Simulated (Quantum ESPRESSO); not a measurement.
## Energy mapping worked by hand: MnAs

Can a spin model with two couplings foretell the energy of a further order of MnAs?

Calculated with Quantum ESPRESSO 7.5; PBE; plane waves with GBRV 1.5 PBE potentials, no spin-orbit coupling.

The database entry behind the starting cell differs from later determinations by our own check (0.1 to 0.3 % short, probably kX units), so it need not match the best structure at ambient conditions.

### 1. Set-up

It takes space group P6_3/mmc (No. 194, hexagonal). The conventional cell has a = 3.710 Å, b = 3.710 Å, c = 5.691 Å, α = 90.00°, β = 90.00°, γ = 120.00°. Mn has 6 As at 2.57 Å and 2 Mn at 2.85 Å nearest. Nearest to As lie 6 Mn at 2.57 Å. Farther neighbours are not listed.

The cell comes from the Crystallography Open Database.

### 2. The parallel order

All energies count from this run.

File pw.in:

```
&CONTROL
  calculation = 'scf'
  prefix = 'pwscf'
  outdir = './tmp'
  pseudo_dir = './pseudo'
  disk_io = 'nowf'
/
&SYSTEM
  ibrav = 0
  celldm(1) = 8
  nat = 4
  ntyp = 2
  ecutwfc = 40
  ecutrho = 280
  nbnd = 32
  occupations = 'smearing'
  smearing = 'fd'
  degauss = 0.00367493
  nspin = 2
  starting_magnetization(1) = 0.2333
  starting_magnetization(2) = 0
/
&ELECTRONS
  conv_thr = 8d-09
  electron_maxstep = 150
  mixing_beta = 0.3
/
ATOMIC_SPECIES
Mn     54.9380 mn_pbe_v1.5.uspp.F.UPF
As     74.9216 as_pbe_v1.uspp.F.UPF
CELL_PARAMETERS alat
   0.8763604902952    0.0000000000000    0.0000000000000
  -0.4381802451476    0.7589504474591    0.0000000000000
   0.0000000000000    0.0000000000000    1.3443039219057
ATOMIC_POSITIONS crystal
Mn      0.0000000000    0.0000000000    0.0000000000
Mn      0.0000000000    0.0000000000    0.5000000000
As      0.3333333333    0.6666666667    0.2500000000
As      0.6666666667    0.3333333333    0.7500000000
K_POINTS automatic
10 10 6 0 0 0
```

The run is started by

```bash
$ OMP_NUM_THREADS=1 mpirun -n 4 pw.x -nk 4 -in pw.in > pw.out
```

What it wrote:

```text
Program PWSCF v.7.5 starts
     [... lines left out ...]
     number of atoms/cell      =            4
     [... lines left out ...]
     number of electrons       =        40.00
     number of Kohn-Sham states=           32
     kinetic-energy cutoff     =      40.0000  Ry
     charge density cutoff     =     280.0000  Ry
     scf convergence threshold =      8.0E-09
     [... lines left out ...]
     24 Sym. Ops., with inversion, found (12 have fractional translation)
     [... lines left out ...]
     number of k points=    56  Fermi-Dirac smearing, width (Ry)=  0.0037
     [... lines left out ...]
     iteration # 12     ecut=    40.00 Ry     beta= 0.30
     [... lines left out ...]
     Magnetic moment per site  (integrated on atomic sphere of radius R)
     atom   1 (R=0.251)  charge= 13.3552  magn=  3.1847
     atom   2 (R=0.251)  charge= 13.3552  magn=  3.1847
     atom   3 (R=0.251)  charge=  2.9993  magn= -0.1277
     atom   4 (R=0.251)  charge=  2.9993  magn= -0.1277
     [... lines left out ...]
     the Fermi energy is    11.2605 ev
!    total energy              =    -503.02552087 Ry
     estimated scf accuracy    <          6.7E-09 Ry
     smearing contrib. (-TS)   =      -0.00173659 Ry
     [... lines left out ...]
     total magnetization       =     6.33 Bohr mag/cell
     absolute magnetization    =     7.10 Bohr mag/cell
     convergence has been achieved in  12 iterations
   JOB DONE.
```

Run time: 36 s. Hardware: 4 MPI ranks of Intel Xeon Platinum 8259CL at 2.50GHz (Skylake/Cascade Lake), shared host; peak memory 0.51 GiB.

Spin moment in the atom's sphere by atom:

```
atom  spin moment in the atom's sphere (μB)
 Mn1                                   3.18
 Mn2                                   3.18
 As3                                  -0.13
 As4                                  -0.13
```

This step gave:

```
smearing term TS       : 0.02363 eV
magnetization          : 6.329 μB
absolute magnetization : 7.103 μB
final state            : ferromagnetic
```

### 3. The orders used for the fit

The other orders were run with the same settings, on meshes that hold the same points. Free energies are divided by the number of Mn atoms; q is in fractions of the reciprocal vectors of the first run's cell.

```
              order  atoms     mesh  free energy (eV)   eV per Mn  largest moment (μB)
               F ++      4  10×10×6        -6844.0109  -3422.0054                 3.18
              AF +-      4  10×10×6        -6843.8645  -3421.9323                 3.03
AF q=(0,1/2,0) +-+-      8   10×5×6       -13687.7357  -3421.9339                 3.02
```

### 4. Counting neighbours

With E = −Σ J e_i·e_j over ordered pairs of unit vectors, turning a neighbour from parallel to opposed costs 2J a Mn atom. So an order lies 2 Σ n J over the parallel one, n being the opposed neighbours in each shell.

```
shell  distance (Å)  neighbours  opposed in AF +-  opposed in AF q=(0,0,1/2) +-+-  opposed in AF q=(0,1/2,0) +-+-  opposed in AF q=(0,1/2,0) +--+
   J1          2.85           2                 2                               1                               0                               2
   J2          3.71           6                 0                               0                               4                               4
   J3          4.68          12                12                               6                               8                               4
```

Only J1 and J2 are kept.

### 5. Solving

```
2 × 2 × J1 = +73.2 meV    (AF +-)
2 × 4 × J2 = +71.5 meV    (AF q=(0,1/2,0) +-+-)
J1 = +18.30 meV
J2 = +8.94 meV
```

### 6. The test

The couplings now give the orders that were left out:

```
2 × 1 × (+18.30) = +36.6 meV    (AF q=(0,0,1/2) +-+-)
2 × 2 × (+18.30) + 2 × 4 × (+8.94) = +144.7 meV    (AF q=(0,1/2,0) +--+)
```

The runs themselves:

```
              order  atoms     mesh  free energy (eV)   eV per Mn  largest moment (μB)  over the parallel order (meV)  foretold (meV)
AF q=(0,0,1/2) +-+-      8  10×10×3       -13687.9577  -3421.9894                 3.10                          +16.0           +36.6
AF q=(0,1/2,0) +--+      8   10×5×6       -13687.6435  -3421.9109                 3.15                          +94.6          +144.7
```

### 7. Summary of results

```yaml
j1_mn_mn_at_2p85_a: 18.3 meV
j2_mn_mn_at_3p71_a: 8.94 meV
largest_miss_on_the_orders_left_out: 50 meV
```

What this shows: The model misses the 2 orders left out by 50 meV at most, 53 % of the largest energy difference, so it fails: these couplings alone don't describe the crystal. The largest moment changes by 5.1 % between the orders. Shells that were dropped are folded into the couplings or show in the miss.

[Logs and program files are shortened in this print: banners, set-up blocks, solver, clock and traceback lines can be left out without a mark of their own.]

[Logs are printed without paths, hosts, clocks, repeated set-up lines and the standing remarks that a program may print on its own settings, such as how far it seeks lower states.]

[Hosts, paths, dates, database ids (printed as entryN), source tags and the programs' standing remarks are cut or masked in the printed files.]

[Where a cell is said to come from a database of computed structures, the database is the Materials Project.]
